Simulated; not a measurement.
**NaCaLaF6 (P3): G0W0 on DFT+U starts**

Wanted: the sensitivity of G0W0 for NaCaLaF6 (P3) to the U on La f.

Calculated with an electronic-structure code; G0W0 on a series of starts, plane waves, PAW.

## (1) Set-up

It takes space group P3 (No. 143, trigonal). Conventional cell: a = 6.168 Å, b = 6.168 Å, c = 3.788 Å, α = 90.00°, β = 90.00°, γ = 120.00°. Nearest to Na lie 6 F at 2.37 to 2.38 Å. Ca has 9 F at 2.40 to 2.51 Å nearest. Nearest to La lie 9 F at 2.42 to 2.51 Å. Nearest to F lie 1 Na at 2.38 Å and 1 La at 2.42 Å and 2 Ca at 2.50 to 2.51 Å. Nearest to F lie 1 Na at 2.37 Å and 1 Ca at 2.40 Å and 2 La at 2.50 to 2.51 Å. Farther neighbours and most contacts between anions are not listed.

The cell and positions are those that the Materials Project relaxed with its own functionals (PBE, PBE+U or r2SCAN), kept fixed. Spin-orbit coupling is left out unless a step names it.

## (2) Start PBE

Now the one-shot GW correction: screening in the RPA, then the self-energy of the levels asked for. This step takes PAW set soft_1 files.

This step: G0W0 on PBE, plane waves, PAW; PAW set soft_1.

File input.yaml:

```yaml
crystal:
  lattice:
    - [6.1683248711, 0.0, 0.0]
    - [-3.0841624356, 5.3419260372, 0.0]
    - [0.0, 0.0, 3.787766]
  atoms:
    - { symbol: Na, position: [0.0, 0.0, 0.003997] }
    - { symbol: Ca, position: [0.33333333, 0.66666667, 0.256985] }
    - { symbol: La, position: [0.66666667, 0.33333333, 0.742299] }
    - { symbol: F, position: [0.61256, 0.917031, 0.753901] }
    - { symbol: F, position: [0.304471, 0.38744, 0.753901] }
    - { symbol: F, position: [0.082969, 0.695529, 0.753901] }
    - { symbol: F, position: [0.388879, 0.08089, 0.245005] }
    - { symbol: F, position: [0.692011, 0.611121, 0.245005] }
    - { symbol: F, position: [0.91911, 0.307989, 0.245005] }
kpoints:
  mp_grid: { grid: [3, 3, 4] }
hamiltonian:
  xc: pbe
  pseudopotentials: { kind: paw, paw: { folder: soft_1 } }
scf:
  occupations: { method: fixed }
gw:
  n_empty_bands: 520
  ecut_chi: 150.0
  qp_bands: [v3, c3]
  qp_kpoints: band_edges
  screening: { model: contour_deformation }
```

Launch:

```
$ dft run input.yaml --threads 2 --pin off --max-ram 92160MiB --backend cuda --events-out ev --progress --plain --runs-dir out --devices 1 --max-vram 13GiB
```

Numbers of over 12 decimals in the logs are rounded to 6 here.

Log:

```text
GPUs: using 1 of 1 available (devices: 1).
Engine: dft, x86_64-unknown-linux-gnu
Pseudopotentials: kind: paw
Pseudopotential: Na, paw, valence charge 9, recommended cutoff 420 eV (normal), soft_1/Na.paw
Pseudopotential: Ca, paw, valence charge 10, recommended cutoff 420 eV (normal), soft_1/Ca.paw
Pseudopotential: La, paw, valence charge 11, recommended cutoff 420 eV (normal), soft_1/La.paw
Pseudopotential: F, paw, valence charge 7, recommended cutoff 420 eV (normal), soft_1/F.paw
Functional definition: PBE
  parameter kappa = 0.804
  parameter beta = 0.066725
  exchange = pbe_x(kappa = kappa, mu = beta*pi^2/3)
  correlation = pbe_c(beta = beta)
device memory: the entry about to start is reckoned to put 1.5 GiB on a device that reports 61.2 GiB free (of which the cap on the GPU budget leaves the run 13.0 GiB)
GPU FFT provider: cuFFT
GPU libraries: cuBLAS 13.8.2, cuFFT 12.4.0, cuSOLVER 12.3.4
Crystal: 9 atoms, lattice volume = 124.810 Å³
Basis set: ecut = 420 eV, 2419 PW (Γ)
Bands: 45, of which v1, the nominal top of the filled ones, is band 36 counted from 1 (35 counted from 0)
Symmetry: 3 space group operations
Space group: P3 (ITA 143), of the structure as read, at distance tolerance 5.0e-5 Å
k-points: 11 of 36 (time reversal used)
Non-local potential: Na, projectors of the file, l = 0: 3, l = 1: 2, l = 2: 1
Non-local potential: Ca, projectors of the file, l = 0: 3, l = 1: 2, l = 2: 2
Non-local potential: La, projectors of the file, l = 0: 3, l = 1: 2, l = 2: 2, l = 3: 3
Non-local potential: F, projectors of the file, l = 0: 2, l = 1: 2, l = 2: 1
PAW form: soft (Blöchl's): semilocal exchange-correlation on the pseudo side does not see the compensation charge
PAW one-centre angular grid: Na, 110 points (default); XC on 64 Gauss nodes
PAW one-centre angular grid: Ca, 110 points (default); XC on 64 Gauss nodes
PAW one-centre angular grid: La, 590 points (default); XC on 64 Gauss nodes
PAW one-centre angular grid: F, 110 points (default); XC on 64 Gauss nodes
Initial density: superposition of atomic densities (chi_scale 0.1, normalization cell, long waves kept (reshape's long-wave potential 0.01 eV rms))
Initial wavefunctions: pseudopotential atomic-orbital guess
GPU buffer pool allocated for 54675 grid points (all kernels)
GPU transforms: local potential and band sums: pruned to the plane-wave sphere, on 45×45×25
Functional: x = pbe(κ = 0.804, μ = 0.219515), c = pbe(β = 0.066725)
SCF iter   1: F=—  HF=-14428.644316 eV  |F-HF|=—  |Δ(HF+E_count)|=         —  Δρ=1.64e-1  dr2=3.42e1  ethr=3.10e-3  ⟨swp⟩=4.6  Hψ=1668  notcnv=0  defer=42
preconditioner: auto → Resta (q_TF=auto, 2.489 Å⁻¹)  ε∞=6.2  [insulator: Δε(μ)=1.536 eV  Ē_g=11.246 eV  n_scr=32 (ndim 8)  ℏωp=25.7 eV  f_vac=0.005  ε∞_Penn≈6.2]
SCF iter   2: F=—  HF=-14421.971852 eV  |F-HF|=—  |Δ(HF+E_count)|=    6.67e0  Δρ=6.81e-2  dr2=3.80e0  ethr=3.10e-3  ⟨swp⟩=4.5  Hψ=1420  notcnv=0  defer=28
SCF iter   3: F=—  HF=-14421.158375 eV  |F-HF|=—  |Δ(HF+E_count)|=   8.13e-1  Δρ=2.49e-2  dr2=9.22e-1  ethr=3.10e-3  ⟨swp⟩=3.1  Hψ=970  notcnv=0  defer=47
SCF iter   4: F=—  HF=-14420.941502 eV  |F-HF|=—  |Δ(HF+E_count)|=   2.17e-1  Δρ=7.05e-3  dr2=1.03e-1  ethr=1.28e-3  ⟨swp⟩=3.6  Hψ=1033  notcnv=0  defer=50
SCF iter   5: F=—  HF=-14420.931706 eV  |F-HF|=—  |Δ(HF+E_count)|=   9.80e-3  Δρ=3.35e-3  dr2=1.76e-2  ethr=1.43e-4  ⟨swp⟩=3.8  Hψ=968  notcnv=0  defer=55
SCF iter   6: F=—  HF=-14420.934765 eV  |F-HF|=—  |Δ(HF+E_count)|=   3.06e-3  Δρ=7.06e-4  dr2=6.68e-4  ethr=2.45e-5  ⟨swp⟩=3.7  Hψ=966  notcnv=0  defer=77
SCF iter   7: F=—  HF=-14420.935468 eV  |F-HF|=—  |Δ(HF+E_count)|=   7.04e-4  Δρ=5.42e-4  dr2=2.37e-4  ethr=9.28e-7  ⟨swp⟩=2.4  Hψ=916  notcnv=0  defer=77
SCF iter   8: F=—  HF=-14420.935447 eV  |F-HF|=—  |Δ(HF+E_count)|=   2.18e-5  Δρ=1.80e-4  dr2=4.04e-5  ethr=3.29e-7  ⟨swp⟩=2.0  Hψ=869  notcnv=0  defer=77
[...]
k-point 2: bands = [... 32 lower, 3.2273, 3.2273, 3.3624, 3.3624, 9.9491, 10.1289, 10.1796, 10.1796, ... 5 higher]
  k-point 10: bands = [... 32 lower, 3.2252, 3.3677, 3.3802, 3.4820, 10.0251, 10.1471, 10.1652, 10.1686, ... 5 higher]
--- G₀W₀: contour deformation, 6 samples at zero and on the imaginary axis and 0 off it, 36 q-points, 520 empty bands' worth ---
  eigenvalues of the whole cell's RPA ε∞ on this k-mesh (on a slab, of 1 + 4πα/V) = 2.3137, 2.3137, 2.3999; static W/v taken at q = 0 is 0.426274
  bands read: the sum over 556 bands ends inside a degenerate multiplet in 1 slot, whose members it reads at an even weight; the widest, k=0: bands 556 to 557 (counted from 1) at 1/2 each
  gw.qp_kpoints: band_edges: 11 of 11 stored k-points solved, in 1 pass; an edge of the gap read off the rows below is read off those points alone
  `?` marks the rows in doubt; gw_qp.tsv's column doubts and the gw_qp event give each row's grounds
    ik  band        ε_KS         Σx   Σc(E_QP)       V_xc       Z   E_QP_lin       E_QP  E_QP is
     0    34      3.4883   -31.5956     5.5914   -24.0859  0.7799     1.5260     1.5700  root
     0    35      3.4883   -31.5956     5.5914   -24.0859  0.7799     1.5260     1.5700  root
     0    36      3.5165   -31.7614     5.6775   -24.1524  0.7788     1.5401     1.5851  root
     0    37     10.0991   -18.9261    -8.2843   -31.8349  0.7834    15.2842    14.7235  root ?
     0    38     10.1605   -20.6276    -9.1955   -34.7657  0.7722    15.8836    15.1032  root ?
     0    39     10.1911   -20.5901    -9.1430   -34.6617  0.7731    15.8849    15.1196  root ?
     1    34      3.1593   -31.0546     5.6253   -23.4430  0.7775     1.1228     1.1730  root
     1    35      3.3182   -31.2589     5.6081   -23.6877  0.7788     1.3074     1.3552  root
     1    36      3.3514   -31.2865     5.6693   -23.6402  0.7778     1.3254     1.3745  root
     1    37     10.0228   -19.7314    -8.7327   -33.2743  0.7787    15.4907    14.8330  root ?
     1    38     10.1444   -20.5990    -9.1823   -34.7259  0.7726    15.8647    15.0889  root ?
     1    39     10.1752   -20.5271    -9.0072   -34.4338  0.7742    15.8115    15.0747  root ?
     2    34      3.2273   -31.2190     5.6947   -23.5285  0.7772     1.1809     1.2314  root
     2    35      3.3624   -31.3703     5.7286   -23.6562  0.7766     1.3268     1.3769  root
     2    36      3.3624   -31.3703     5.7286   -23.6562  0.7766     1.3268     1.3769  root
     2    37      9.9491   -20.0736    -8.9384   -33.9217  0.7774    15.5611    14.8588  root ?
     2    38     10.1289   -20.5667    -9.1566   -34.6656  0.7730    15.8400    15.0712  root ?
     2    39     10.1796   -20.4014    -9.0307   -34.3299  0.7746    15.8135    15.0774  root ?
     3    34      3.3070   -31.2830     5.6351   -23.6736  0.7783     1.2841     1.3328  root
     3    35      3.3874   -31.4680     5.6769   -23.8325  0.7779     1.3812     1.4287  root
     3    36      3.4940   -31.5713     5.6332   -23.9974  0.7790     1.5074     1.5532  root
     3    37     10.0899   -19.4824    -8.5829   -32.8150  0.7802    15.4642    14.8395  root ?
     3    38     10.1650   -20.6744    -9.2001   -34.8186  0.7720    15.8920    15.1091  root ?
     3    39     10.1913   -20.5768    -9.1285   -34.6294  0.7732    15.8776    15.1155  root ?
     4    34      3.2931   -31.2547     5.6831   -23.5864  0.7769     1.2577     1.3080  root
     4    35      3.3729   -31.3561     5.6356   -23.7561  0.7785     1.3606     1.4085  root
[...]
4    37     10.0255   -19.8271    -8.7651   -33.4177  0.7783    15.5174    14.8510  root ?
     4    38     10.1450   -20.5900    -9.1577   -34.6860  0.7728    15.8540    15.0834  root ?
[...]
9    35      3.3762   -31.2831     5.5546   -23.7756  0.7796     1.3764     1.4233  root
     9    36      3.3978   -31.4330     5.6632   -23.8174  0.7778     1.3980     1.4454  root
[...]
9    38     10.1268   -20.5463    -9.1294   -34.6116  0.7732    15.8259    15.0627  root ?
     9    39     10.1555   -20.3573    -9.0418   -34.3086  0.7752    15.8006    15.0650  root ?
    10    34      3.3677   -31.3568     5.5945   -23.8097  0.7793     1.3684     1.4151  root
    10    35      3.3802   -31.4601     5.6876   -23.8173  0.7772     1.3772     1.4250  root
    10    36      3.4820   -31.5548     5.6731   -23.9281  0.7783     1.4814     1.5284  root
    10    37     10.0251   -19.8590    -8.7765   -33.4673  0.7781    15.5262    14.8568  root ?
    10    38     10.1471   -20.6233    -9.1620   -34.7248  0.7726    15.8595    15.0867  root ?
    10    39     10.1652   -20.4659    -8.9846   -34.3463  0.7747    15.7908    15.0609  root ?
[key lines of the parts left out:]
SCF converged after 11 iterations
Free energy (F): -14420.935453 eV
Fermi energy:    3.516546 eV
```

The job ended after 27 s (1 × NVIDIA H100 80GB HBM3 (shared by 6 runs) with 2 threads of AMD EPYC 7R13 (Zen 3), shared host; peak memory 1.7 GiB; 33 s of CPU time).

The column dr2 measures how far the density is from self-consistency, as an energy; F and HF (Harris–Foulkes) agree once it is small.

Numbers from this step:

* bands summed: 556
* RPA ε∞ on this mesh (eigenvalues): 2.314, 2.314, 2.400
* plane waves in the screening matrix: 511
* q-points in the mesh: 36
* G0W0 gap on the mesh: 13.14 eV
* k of the valence top: 0, 0, 0
* k of the conduction bottom: 0, 0, 0
* starting gap on the mesh: 6.433 eV
* Z at the valence top: 0.7788
* Z at the conduction bottom: 0.7834
* least direct G0W0 gap on the computed points: 13.14 eV

The gap on the mesh goes from 6.43 eV to 13.14 eV, a correction of +6.71 eV, though a band edge has moved to another state. The program marks an edge row as in doubt.

## (3) Start PBE+U(La-f,3)

A Hubbard term shifts the chosen shell in the start, and with it the screening and the orbitals.

This step: G0W0 on PBE+U, plane waves, PAW; PAW set soft_1.

Changes to input.yaml since step 2:

```diff
@@ -19,2 +19,5 @@
   xc: pbe
+  hubbard:
+    projectors: ortho-atomic
+    sites: [{ species: La, l: f, u_eff: 3.0 }]
   pseudopotentials: { kind: paw, paw: { folder: soft_1 } }
```

Log:

```text
GPUs: using 1 of 1 available (devices: 1).
[...]
GPU FFT provider: cuFFT
GPU libraries: cuBLAS 13.8.2, cuFFT 12.4.0, cuSOLVER 12.3.4
Crystal: 9 atoms, lattice volume = 124.810 Å³
Basis set: ecut = 420 eV, 2419 PW (Γ)
Bands: 45, of which v1, the nominal top of the filled ones, is band 36 counted from 1 (35 counted from 0)
[... 1 set-up line left out ...]
[...]
k-points: 11 of 36 (time reversal used)
[...]
GPU buffer pool allocated for 54675 grid points (all kernels)
[...]
SCF iter   1: F=—  HF=-14427.489731 eV  |F-HF|=—  |Δ(HF+E_count)|=         —  Δρ=1.47e-1  dr2=2.50e1  ethr=3.10e-3  ⟨swp⟩=5.5  Hψ=1740  notcnv=0  defer=35
[...]
SCF iter  11: F=-14420.545877 eV  HF=-14420.545877 eV  |F-HF|=6.74e-9  |Δ(HF+E_count)|=   7.92e-8  Δρ=2.32e-6  dr2=8.85e-9  ethr=1.39e-10  ⟨swp⟩=14.5  Hψ=2374  notcnv=0
SCF 1 converged in 11 iterations: F = -14420.545877 eV  dr2 = 8.85e-9
[...]
2    37     11.0973   -20.0532    -7.9561   -32.5370  0.8006    15.9970    15.6250  root ?
     2    38     11.2477   -19.6431    -7.7950   -31.8836  0.8015    16.0493    15.6932  root ?
     2    39     11.2477   -19.6431    -7.7950   -31.8836  0.8015    16.0493    15.6932  root ?
[...]
3    37     11.0523   -16.9881    -6.7422   -27.5360  0.8134    15.0678    14.8579  root ?
[...]
9    36      3.4326   -31.4469     5.6608   -23.7855  0.7805     1.3845     1.4321  root
[...]
9    39     11.2570   -20.0773    -7.9320   -32.5344  0.7998    16.1610    15.7820  root ?
    10    34      3.3950   -31.3689     5.5791   -23.8002  0.7820     1.3592     1.4054  root
    10    35      3.4220   -31.4820     5.6795   -23.7969  0.7801     1.3684     1.4163  root
    10    36      3.5121   -31.5658     5.6558   -23.9186  0.7810     1.4741     1.5207  root
    10    37     11.0899   -18.7841    -7.4357   -30.4474  0.8055    15.6134    15.3175  root ?
    10    38     11.2456   -19.9075    -7.8359   -32.2226  0.8006    16.0895    15.7249  root ?
    10    39     11.2529   -20.0131    -7.8547   -32.3649  0.8003    16.1195    15.7500  root ?
[key lines of the parts left out:]
SCF converged after 11 iterations
Free energy (F): -14420.545877 eV
Fermi energy:    3.547177 eV
```

Run time: 32 s. Hardware: 1 × NVIDIA H100 80GB HBM3 (shared by 6 runs) with 2 threads; peak memory 1.7 GiB; 46 s of CPU time.

This step gave:

| Property | Result |
| --- | --- |
| bands summed | 556 |
| RPA ε∞ on this mesh (eigenvalues) | 2.298, 2.298, 2.378 |
| plane waves in the screening matrix | 511 |
| q-points in the mesh | 36 |
| G0W0 gap on the mesh | 11.03 eV |
| k of the valence top | 0, 0, 0 |
| k of the conduction bottom | 0, 0, 0 |
| starting gap on the mesh | 7.265 eV |
| Z at the valence top | 0.7816 |
| Z at the conduction bottom | 0.8601 |
| least direct G0W0 gap on the computed points | 11.03 eV |

Against the run with 3×3×4 mesh, 520 empty bands, screening to 150 eV, PAW set soft_1 files on PBE, the gap moves by −2.11 eV, while the start moved by +0.83 eV.

## (4) Start PBE+U(La-f,5)

Changes to input.yaml since step 3:

```diff
@@ -21,3 +21,3 @@
     projectors: ortho-atomic
-    sites: [{ species: La, l: f, u_eff: 3.0 }]
+    sites: [{ species: La, l: f, u_eff: 5.0 }]
   pseudopotentials: { kind: paw, paw: { folder: soft_1 } }
```

Log:

```text
GPUs: using 1 of 1 available (devices: 1).
[...]
GPU FFT provider: cuFFT
GPU libraries: cuBLAS 13.8.2, cuFFT 12.4.0, cuSOLVER 12.3.4
Crystal: 9 atoms, lattice volume = 124.810 Å³
Basis set: ecut = 420 eV, 2419 PW (Γ)
Bands: 45, of which v1, the nominal top of the filled ones, is band 36 counted from 1 (35 counted from 0)
[... 1 set-up line left out ...]
[...]
k-points: 11 of 36 (time reversal used)
[...]
10    35      3.4430   -31.4934     5.6794   -23.7909  0.7810     1.3717     1.4199  root
    10    36      3.5269   -31.5709     5.6524   -23.9144  0.7818     1.4761     1.5227  root
    10    37     11.7632   -16.1115    -6.2071   -25.5192  0.8233    15.0833    14.9638  root ?
    10    38     11.9760   -17.2630    -6.6203   -27.3901  0.8190    15.6402    15.4829  root ?
    10    39     11.9793   -15.8596    -6.0248   -25.0728  0.8253    15.2853    15.1676  root ?
[key lines of the parts left out:]
SCF converged after 10 iterations
Free energy (F): -14420.338149 eV
Fermi energy:    3.562219 eV
```

It took 35 s on 1 × NVIDIA H100 80GB HBM3 (shared by 6 runs) with 2 threads; peak memory 1.7 GiB; 50 s of CPU time.

Numbers from this step:

```
bands summed                                 : 556
RPA ε∞ on this mesh (eigenvalues)            : 2.294, 2.294, 2.371
plane waves in the screening matrix          : 511
G0W0 gap on the mesh                         : 10.39 eV
k of the valence top                         : 0, 0, 0
k of the conduction bottom                   : 0, 0, 0
starting gap on the mesh                     : 7.317 eV
least direct G0W0 gap on the computed points : 10.39 eV
```

Against the run with 3×3×4 mesh, 520 empty bands, screening to 150 eV, PAW set soft_1 files on PBE+U(La-f,3), the gap moves by −0.63 eV, while the start moved by +0.05 eV.

## (5) Start PBE+U(La-f,8)

Changes to input.yaml since step 4:

```diff
@@ -21,3 +21,3 @@
     projectors: ortho-atomic
-    sites: [{ species: La, l: f, u_eff: 5.0 }]
+    sites: [{ species: La, l: f, u_eff: 8.0 }]
   pseudopotentials: { kind: paw, paw: { folder: soft_1 } }
```

Log:

```text
GPUs: using 1 of 1 available (devices: 1).
[...]
GPU FFT provider: cuFFT
GPU libraries: cuBLAS 13.8.2, cuFFT 12.4.0, cuSOLVER 12.3.4
Crystal: 9 atoms, lattice volume = 124.810 Å³
Basis set: ecut = 420 eV, 2419 PW (Γ)
Bands: 45, of which v1, the nominal top of the filled ones, is band 36 counted from 1 (35 counted from 0)
[... 1 set-up line left out ...]
[...]
k-points: 11 of 36 (time reversal used)
[...]
1    35      3.3743   -31.2680     5.5886   -23.6585  0.7826     1.3056     1.3533  root
[...]
10    36      3.5431   -31.5763     5.6533   -23.9103  0.7821     1.4835     1.5304  root
    10    37     12.1203    -8.6453    -3.7513   -14.0321  0.8581    13.7741    13.7559  root
    10    38     12.2422   -10.3468    -4.4142   -16.5942  0.8458    14.1017    14.0753  root
    10    39     12.3224    -9.5030    -4.2108   -15.4475  0.8508    14.0784    14.0561  root
[key lines of the parts left out:]
SCF converged after 10 iterations
Free energy (F): -14420.085109 eV
Fermi energy:    3.578706 eV
```

Wall time 24 s (1 × NVIDIA H100 80GB HBM3 (shared by 6 runs) with 2 threads); peak memory 1.8 GiB; 34 s of CPU time.

This step gave:

| Property | Result |
| --- | --- |
| bands summed | 556 |
| RPA ε∞ on this mesh (eigenvalues) | 2.292, 2.292, 2.368 |
| plane waves in the screening matrix | 511 |
| G0W0 gap on the mesh | 10.35 eV |
| k of the valence top | 0, 0, 0 |
| k of the conduction bottom | 0, 0, 0 |
| starting gap on the mesh | 7.321 eV |
| least direct G0W0 gap on the computed points | 10.35 eV |

Against the run with 3×3×4 mesh, 520 empty bands, screening to 150 eV, PAW set soft_1 files on PBE+U(La-f,5), the gap moves by −0.04 eV.

## (6) The series

All with 3×3×4 mesh, 520 empty bands, screening to 150 eV, PAW set soft_1 files. Times are wall times on 1 × NVIDIA H100 80GB HBM3 (shared by 6 runs) with 2 threads of AMD EPYC 7R13 (Zen 3), shared host, good to a factor of about two.

| U on La f (eV) | starting gap (eV) | G0W0 gap (eV) | shift (eV) | mean RPA ε∞ | time |
| --- | --- | --- | --- | --- | --- |
| 0 | 6.43 | 13.14 | +6.71 | 2.34 | 27 s |
| 3 | 7.27 | 11.03 | +3.76 | 2.32 | 32 s |
| 5 | 7.32 | 10.39 | +3.08 | 2.32 | 35 s |
| 8 | 7.32 | 10.35 | +3.03 | 2.32 | 24 s |

## (7) Outcome

```
PBE           : start 6.43 eV, G0W0 13.14 eV
PBE+U(La-f,3) : start 7.27 eV, G0W0 11.03 eV
PBE+U(La-f,5) : start 7.32 eV, G0W0 10.39 eV
PBE+U(La-f,8) : start 7.32 eV, G0W0 10.35 eV
known limits  : not at the basis limit; f levels unsure; no spin-orbit coupling; coarse k mesh
```

**Reading.** From 0 to 8 eV the starting gap changes by +0.89 eV and the G0W0 gap by −2.78 eV, while the mean ε∞ goes from 2.34 to 2.32. Between PBE and PBE+U(La-f,3) the G0W0 conduction edge passes to a state of another character (Σx -18.9 against -9.0 eV), so the series joins unlike states. Near the crossing the other state may lie outside the window of levels solved, and the gap is then an upper bound. Bands and cutoff are finite, so the gap is not at the basis limit. The miss can reach some tenths of an eV and take either sign; the mesh is an error of its own. The 3×3×4 mesh is coarse for this cell (its supercell is 15 Å along the shortest edge). The RPA ε∞ on it, from the PBE start, is 2.31 and 2.40; such meshes misread the long-range screening, most where the gap is narrow. Empty 4f levels lie among the conduction bands. Their place in the start is unsure; it enters the screening, and the edge itself where they lie low. The many-body steps are scalar-relativistic: spin-orbit coupling is not in them. The program marks a band-edge row as in doubt, so the gap is less sure than its digits.

[Paths, hosts, dates, memory and timing lines, banners, echoed tables and standing remarks are left out of the program output.]

[Logs are printed without paths, hosts, clocks, repeated set-up lines and the standing remarks that a program may print on its own settings, such as how far it seeks lower states.]

[Runs of the session that timed out or met a known fault of the program may be left out.]

[Cells called generated may have been cut or substituted from an entry of the Crystallography Open Database or the Materials Project.]

[Hosts, paths, dates, database ids (printed as entryN), source tags and the programs' standing remarks are cut or masked in the printed files.]
